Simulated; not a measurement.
# Charge state 0 of Sb_Li (site 1) in Li5SbO5 (C2/m), part 2 of 2

One charge state (0) of a antisite in Li5SbO5 (C2/m), run in a cell of 88 host atoms with 1 Li taken out and 1 Sb put in.

Plane-wave PAW DFT, PBEsol; relaxation and single points of a defect supercell.

So far: Starting point; Geometry, PBEsol.

### 2. Geometry, PBEsol (continued)

Level of this step: plane-wave PAW DFT, PBEsol; relaxation of all atoms of a defect supercell.

The steps of the relaxation (22 of 27):

```
step  energy less that of the first step (eV)  largest force component (eV/Å)
   1                                   0.0000                          5.7978
   2                                  -3.4951                          3.0458
   3                                  -4.5191                          1.3224
   5                                  -5.3275                          0.4734
   6                                  -5.6180                          0.6969
   7                                  -5.5618                          0.7778
   8                                  -5.7393                          0.2034
  10                                  -5.7045                          0.4314
  11                                  -5.7739                          0.0711
  12                                  -5.7498                          0.4528
  13                                  -5.7735                          0.1976
  15                                  -5.7787                          0.0316
  16                                  -5.7787                          0.0648
  17                                  -5.7807                          0.0211
  18                                  -5.7824                          0.2281
  20                                  -5.7998                          0.0964
  21                                  -5.8058                          0.1246
  22                                  -5.8117                          0.0503
  23                                  -5.7797                          0.3843
  25                                  -5.8133                          0.1025
  26                                  -5.8169                          0.0267
  27                                  -5.8172                          0.0161
```

Relaxation steps 7, 10, 12, 13, 23, 25 were tried and not accepted.

The atoms that moved most (Å, from the sites as typed, ahead of the random displacement, the mean shift of all atoms taken out):

```
atom      dx      dy      dz  length
Sb81   0.233   0.051   0.576   0.623
 O44   0.181   0.463   0.141   0.517
 O19   0.150   0.029  -0.456   0.481
 O73  -0.200  -0.209  -0.262   0.390
 O85   0.258  -0.001   0.212   0.334
 O41   0.262  -0.047   0.151   0.306
 O87  -0.103  -0.239   0.037   0.263
Li38  -0.046   0.225   0.032   0.232
```

The largest force component ends at 0.0161 eV/Å, within the tolerance of 0.02 eV/Å. The energy fell by 5.82 eV, counted from the randomly displaced start.

Neighbours of Sb81 at the end:

```
atom  distance (Å)
 O66         2.211
 O87         2.221
 O85         2.397
 O44         2.457
Li35         2.738
Li57         2.742
Li78         2.754
Li38         2.785
Li60         2.837
```

Among the bonds that opened: O73–Sb81 2.00 to 2.96 Å.

### 3. Levels and charges at this geometry

The relaxed structure is kept and the sampling changed to a 2×2×2 shifted mesh. This run also reports how far each state near the gap is spread.

The sampling is now a 2×2×2 shifted mesh.

Contents of q0.point/input.yaml:

```yaml
crystal:
  checkpoint: "../q0.relax.run"
  host: checkpoint
basis:
  ecutwfc: 420
  xc_grid: 2
hamiltonian:
  xc: pbesol
kpoints:
  mp_grid: { grid: [2, 2, 2], shift: [0.5, 0.5, 0.5] }
scf:
  occupations: { method: fermi_dirac, width: 0.01 }
  max_iter: 80
output:
  forces: true
  eigenvalues: true
  charged_corrections:
    epsilon: [3.28, 3.42, 3.24]
    static_epsilon: [[14.06, 0.0, 0.71], [0.0, 11.71, 0.0], [0.71, 0.0, 10.3]]
    defect_position: [0.655726, 0.655726, 0.569986]
  eigenstates: { localisation: true }
  populations: true
  band_densities: [{ bands: [v1, v1] }, { bands: [c1, c1] }]
  write_density: true
  write_potential: true
  volumetric_format: npy
checkpoint:
  read: "../q0.relax.run"
  write: "../q0.point.run"
  compress: false
  write_wavefunctions: false
  write_every: 100000
```

Launch:

```bash
> dft run input.yaml --threads 4 --pin off --max-ram 7536MiB --backend cpu --events-out ev --progress --plain --runs-dir out
```

Numbers of over 12 decimals in the logs are rounded to 6 here.

The log of the run:

```text
[...]
crystal.checkpoint: the structure is that of <dir>, a `relax` run, at its step 27: its result, under pbesol at a charge of 0 e; 88 atoms read, 0 with a starting moment; crystal.structure_sha256 for this input is
[...]
Crystal: 88 atoms, lattice volume = 855.080 Å³
Basis set: ecut = 420 eV, 16739 PW (Γ), exchange–correlation on 144×144×160 points (8 copies of the dense FFT grid, shifted against one another)
Bands: 334, of which v1, the nominal top of the filled ones, is band 246 counted from 1 (245 counted from 0)
Symmetry: 1 space group operations
[...]
k-points: 4 of 8 (time reversal used)
[...]
Stability of the state it starts from, as read at its close in the unpolarized treatment: not read negative (Ritz values of 1 − χ₀K, real part plus size of imaginary part, from 1.1 to 1.6, by its mixing steps under no symmetry)
[...]
iter 1 solved again at ethr=3.12e-6 eV; its pass at ethr=3.10e-3 eV (dr2=1.54e-2 eV) is discarded
[...]
SCF iter   9: F=-88084.480998 eV  HF=-88084.480998 eV  |F-HF|=1.72e-9  |Δ(HF+E_count)|=   9.33e-8  Δρ=1.88e-6  dr2=2.98e-8  ethr=2.03e-11  ⟨swp⟩=19.2  Hψ=9952  notcnv=0
SCF 1 converged in 9 iterations: F = -88084.480998 eV  dr2 = 2.98e-8
[...]
SCF converged after 9 iterations
Free energy (F): -88084.480998 eV
[...]
Internal energy: -88084.480998 eV  (E = F + TS)
E sigma→0 (E₀):  -88084.480998 eV
Fermi energy:    8.314118 eV
[...]
--- Forces (eV/Å), atoms counted from 1 ---
  atom   1  Li    -0.00457225     0.00095764    -0.00399677
  atom   2  Li     0.00050564     0.00037252     0.00060210
  [... 22 atoms left out ...]
  atom  25  Li     0.00664656    -0.01616643     0.03250693
  [... 18 atoms left out ...]
  atom  44  O      0.00398791     0.04216271    -0.07560410
  [... 2 atoms left out ...]
  atom  47  Li    -0.00018158     0.00209551     0.01861767
  [... 12 atoms left out ...]
  atom  60  Li    -0.00417262     0.01256563    -0.01466403
  [... 5 atoms left out ...]
  atom  66  O     -0.04450428    -0.03386448    -0.09057092
  atom  67  Li    -0.00145960     0.00184198     0.02389689
  [... 5 atoms left out ...]
  atom  73  O     -0.05748491    -0.00843447    -0.01427509
  [... 7 atoms left out ...]
  atom  81  Sb     0.01222712     0.01932122    -0.00268755
  [... 3 atoms left out ...]
  atom  85  O      0.01529497     0.00591979    -0.00793280
  [... 1 atom left out ...]
  atom  87  O     -0.06691416    -0.01301653    -0.01086768
  [... 1 atom left out ...]
  max |Σ_I F_I| component: 1.70e-5 eV/Å
--- Band table (eV) ---
[...]
[... further k-points left out ...]
--- Löwdin populations: 88 sites ---
  site symbol       q [e]
     0     Li      2.2580
     1     Li      2.2454
  [... 22 atoms left out ...]
    24     Li      2.2785
  [... 18 atoms left out ...]
    43      O      7.0045
  [... 2 atoms left out ...]
    46     Li      2.2715
  [... 12 atoms left out ...]
    59     Li      2.2644
  [... 5 atoms left out ...]
    65      O      6.9599
    66     Li      2.2699
  [... 5 atoms left out ...]
    72      O      7.0426
  [... 7 atoms left out ...]
    80     Sb     14.6027
  [... 3 atoms left out ...]
    84      O      6.9051
  [... 1 atom left out ...]
    86      O      6.9388
  [... 1 atom left out ...]
  spilling = 0.009292 (of n_electrons = 492.000000)
--- Band densities, each state counted as filled ---
  window                                       electrons  max residual (eV)  cut levels
  bands: [v1, v1]                               2.000000             2.1e-9           0
  bands: [c1, c1]                               2.000000             1.2e-4           0
```

Elapsed: 2.5 min, on 4 threads of Arm Neoverse V1, shared host; peak memory 4.9 GiB; 9 min of CPU time.

Under PBEsol at a 2×2×2 shifted mesh the largest force component on this structure is 0.19 eV/Å, so it isn't at rest in these settings.

States next to the filling edge at the first k-point, on the run's own zero (eigenstates.tsv). The participation number counts the atoms that a state is spread over, of 88; bands count from 0.

```
spin  band  energy (eV)  occupation  participation  largest share on  share
both   240        5.179        2.00           24.9               O30   0.08
both   241        5.195        2.00           24.8               O86   0.08
both   242        5.211        2.00           22.4               O76   0.12
both   243        5.243        2.00           26.6               O30   0.07
both   244        5.529        2.00            9.8              Sb81   0.19
both   245        7.893        2.00            5.6              Sb81   0.40
both   246        8.866        0.00           50.8              Sb39   0.05
both   247        9.152        0.00           43.8              Sb61   0.06
both   248        9.238        0.00           45.6              Sb50   0.06
both   249        9.524        0.00           32.5               Sb6   0.08
both   250       10.005        0.00           12.1              Sb81   0.23
```

Under PBEsol at the first k-point of a 2×2×2 shifted mesh, the highest filled state is spread over 6 of 88 atoms, and the lowest empty one, 0.97 eV above it, is spread over 51 of 88 atoms.

Valence electrons by atom (Löwdin), nearest atoms first, with the excess over far atoms of the same element, which can also hold differences between inequivalent host sites (the log counts sites from 0):

```
atom  distance from the centre (Å)  electrons  excess
Sb81                          0.63     14.603   1.725
 O66                          2.16      6.960  -0.091
 O87                          2.19      6.939  -0.112
 O73                          2.34      7.043  -0.009
 O85                          2.41      6.905  -0.146
Li25                          2.52      2.278   0.020
 O44                          2.56      7.005  -0.047
Li47                          2.65      2.271   0.013
```

Smooth density of the highest filled band in the bc plane at fractional x = 0.656, through the centre, with atoms of Li and Sb and O within 0.45 Å of it.

Values in Å⁻³, 13 rows by 16 columns, each cell a mean:
```
0.00 0.00 0.00 0.00 0.00 0.00 0.00 0.00 0.00 0.00 0.00 0.00 0.00 0.00 0.00 0.00
0.00 0.00 0.00 0.00 0.00 0.00 0.00 0.00 0.00 0.00 0.00 0.00 0.00 0.00 0.00 0.00
0.00 0.00 0.00 0.00 0.00 0.00 0.00 0.00 0.00 0.00 0.01 0.02 0.03 0.03 0.01 0.00
0.00 0.00 0.00 0.00 0.00 0.00 0.00 0.01 0.01 0.00 0.02 0.06 0.08 0.05 0.02 0.00
0.00 0.00 0.00 0.00 0.00 0.00 0.00 0.01 0.02 0.01 0.02 0.05 0.02 0.01 0.00 0.00
0.00 0.00 0.00 0.00 0.00 0.00 0.00 0.00 0.01 0.10 0.17 0.12 0.03 0.00 0.00 0.00
0.00 0.00 0.00 0.00 0.00 0.00 0.00 0.00 0.01 0.05 0.11 0.07 0.01 0.00 0.00 0.00
0.00 0.00 0.00 0.00 0.00 0.00 0.00 0.01 0.04 0.00 0.01 0.00 0.00 0.00 0.00 0.00
0.00 0.00 0.00 0.00 0.00 0.00 0.01 0.01 0.00 0.00 0.00 0.00 0.00 0.00 0.00 0.00
0.00 0.00 0.00 0.00 0.00 0.00 0.00 0.00 0.00 0.00 0.00 0.00 0.00 0.00 0.00 0.00
0.00 0.00 0.00 0.00 0.00 0.00 0.00 0.00 0.00 0.00 0.00 0.00 0.00 0.00 0.00 0.00
0.00 0.00 0.00 0.00 0.00 0.00 0.00 0.00 0.00 0.00 0.00 0.00 0.00 0.00 0.00 0.00
0.00 0.00 0.00 0.00 0.00 0.00 0.00 0.00 0.00 0.00 0.00 0.00 0.00 0.00 0.00 0.00
```
Columns run along b (10.5 Å), rows up along c (11.6 Å). Atoms in or near the plane, at fractional coordinates: Li at (0.14, 0.33), Li at (0.15, 0.07), Li at (0.14, 0.83), Li at (0.16, 0.57), Li at (0.64, 0.33), Li at (0.66, 0.07), Li at (0.65, 0.84), Sb at (0.68, 0.62), O at (0.55, 0.66).

Smooth density of the lowest empty band in the bc plane at fractional x = 0.656, through the centre, with atoms of Li and Sb and O within 0.45 Å of it.

Values in units of 1e-2 Å⁻³, 13 rows by 16 columns, each cell a mean:
```
0.0 0.1 0.0 0.0 0.0 0.1 0.1 0.0 0.0 0.1 0.0 0.0 0.0 0.1 0.1 0.0
0.1 0.1 0.1 0.0 0.0 0.1 0.0 0.0 0.1 0.1 0.1 0.0 0.0 0.0 0.0 0.0
0.1 0.2 0.2 0.2 0.1 0.1 0.1 0.2 0.2 0.2 0.2 0.2 0.1 0.0 0.0 0.1
0.2 0.6 0.5 0.3 0.2 0.2 0.2 0.3 0.5 0.4 0.8 0.7 0.1 0.2 0.2 0.1
0.6 0.1 0.2 0.2 0.1 0.2 0.2 0.4 1.0 0.3 0.7 0.5 0.5 0.7 0.4 0.1
0.1 0.0 0.0 0.0 0.0 0.1 0.3 0.2 0.1 0.4 0.4 0.5 0.6 0.7 1.5 0.9
0.2 0.0 0.0 0.0 0.1 0.1 0.5 0.2 0.1 0.1 0.2 0.2 0.1 0.4 1.8 0.9
0.7 0.5 0.2 0.0 0.0 0.1 0.1 0.3 0.3 0.1 0.0 0.0 0.0 0.3 0.3 0.4
0.4 0.3 0.2 0.0 0.0 0.0 0.0 0.3 0.5 0.1 0.1 0.0 0.1 0.1 0.0 0.1
0.1 0.1 0.1 0.1 0.1 0.1 0.1 0.1 0.1 0.1 0.1 0.1 0.1 0.1 0.1 0.1
0.1 0.1 0.1 0.1 0.1 0.1 0.0 0.0 0.0 0.1 0.1 0.1 0.1 0.1 0.0 0.0
0.1 0.0 0.0 0.0 0.0 0.0 0.1 0.0 0.0 0.0 0.0 0.0 0.0 0.0 0.1 0.1
0.0 0.0 0.0 0.0 0.0 0.1 0.2 0.1 0.0 0.0 0.0 0.0 0.0 0.0 0.2 0.2
```
Columns run along b (10.5 Å), rows up along c (11.6 Å). Atoms in or near the plane, at fractional coordinates: Li at (0.14, 0.33), Li at (0.15, 0.07), Li at (0.14, 0.83), Li at (0.16, 0.57), Li at (0.64, 0.33), Li at (0.66, 0.07), Li at (0.65, 0.84), Sb at (0.68, 0.62), O at (0.55, 0.66).

Valence density in the bc plane at fractional x = 0.656, through the centre, with atoms of Li and Sb and O within 0.45 Å of it. It is the smooth field of the valence electrons, not physical close to the nuclei.

Ten steps, logarithmic in the rise over the least value, from '_' (0 e/Å³) to '@' (14 e/Å³), each cell a mean:
```
----::..____..::------::..::------::..__..::==++==--::..::
====--..______..::::......--==++==::..__..::----::....::--
==--::..::..____________..--====--::====::......____..::--
::..::**##++____________..::::::..==####==____________..::
____--**##--______________________--**++..________________
__....::..__________________....................__________
::----::..______________..::======::..::::--::::..______..
==++==::..______________::==**##++----==****==::..____..::
====--::....__________..::==****==--++%%@@%%++::..____..::
::::::--****--____......::------::--**%%@@##==::........::
......++%%##::..::::::::::........::==++++--::::::--::::..
......::--::..--====--::::..........::::::..::--------::..
------......::==++==--::::::::::..............::--::::::::
++++--::....::----::::..::==++==::..________..........::==
++==::..::::............--++**==::..::::____________..::==
::::::**##++..________..--==--::::++##++..__________....::
..__--**##--____________........::****==________________..
......::..____________________........____________________
--==--::__________________..::----::..________________..::
++**==::..________________::--====--..________________::==
++++--......____________..::====--::......__________..::==
--::..--****::____........::::::::::**##++..____......::--
......++%%**::..::----::::........--####==....::::::::....
......::--....::--====--::..........--::....--====--::....
```
Columns run along b (10.5 Å), rows up along c (11.6 Å). Atoms in or near the plane, at fractional coordinates: Li at (0.14, 0.33), Li at (0.15, 0.07), Li at (0.14, 0.83), Li at (0.16, 0.57), Li at (0.64, 0.33), Li at (0.66, 0.07), Li at (0.65, 0.84), Sb at (0.68, 0.62), O at (0.55, 0.66).

### 4. Results

- charge: 0
- total moment: none, the run has no spin polarisation
- energy gained in the first finished relaxation of this state as set up: 5.82 eV, from the randomly displaced start
- largest displacement from the ideal sites: 0.62 Å
- neighbours of Sb81: O 2.21, O 2.22, O 2.40, O 2.46, Li 2.74, Li 2.74, Li 2.75, Li 2.78 Å
- move of Sb81 off its site: 0.62 Å
- highest filled state at the first k-point: spread over 6 of 88 atoms
- lowest empty state at the first k-point: 0.97 eV above it, spread over 51 of 88 atoms

At charge 0 the cell relaxes by 5.82 eV from its start (a figure that depends in part on that start) in its first finished relaxation; after the last one (PBEsol) atoms stand up to 0.62 Å from the ideal sites; at the first k-point the highest filled state is spread over 6 of 88 atoms and the lowest empty one lies 0.97 eV above it. The energy fell by 5.817 eV from the randomly displaced start; against the sites as typed, Sb81 ends farthest off, by 0.62 Å, once the mean shift is taken out. Sb81 ends 0.63 Å from where it was put, so the defect's name tells the start alone. Filled and empty levels lie under 1 eV apart, and no spin-polarised run was made, so a triplet could lie lower. Keep in mind: the images are only 8.1 Å apart; PBEsol makes the gap too small and tends to spread out bound carriers; spin–orbit coupling, which can matter with heavy atoms, is left out; force components of up to 0.19 eV/Å remain in a run at the final settings.

[Logs are printed without paths, hosts, clocks, repeated set-up lines and the standing remarks that a program may print on its own settings, such as how far it seeks lower states.]

[Hosts, paths, dates, database ids (printed as entryN), source tags and the programs' standing remarks are cut or masked in the printed files.]

[A defect's name tells the site on which it was built; relaxed atoms can leave that site.]

[For some hosts the program warned that the k-mesh of the response run may be too coarse for force constants and the static dielectric constant; such warnings are not shown here.]
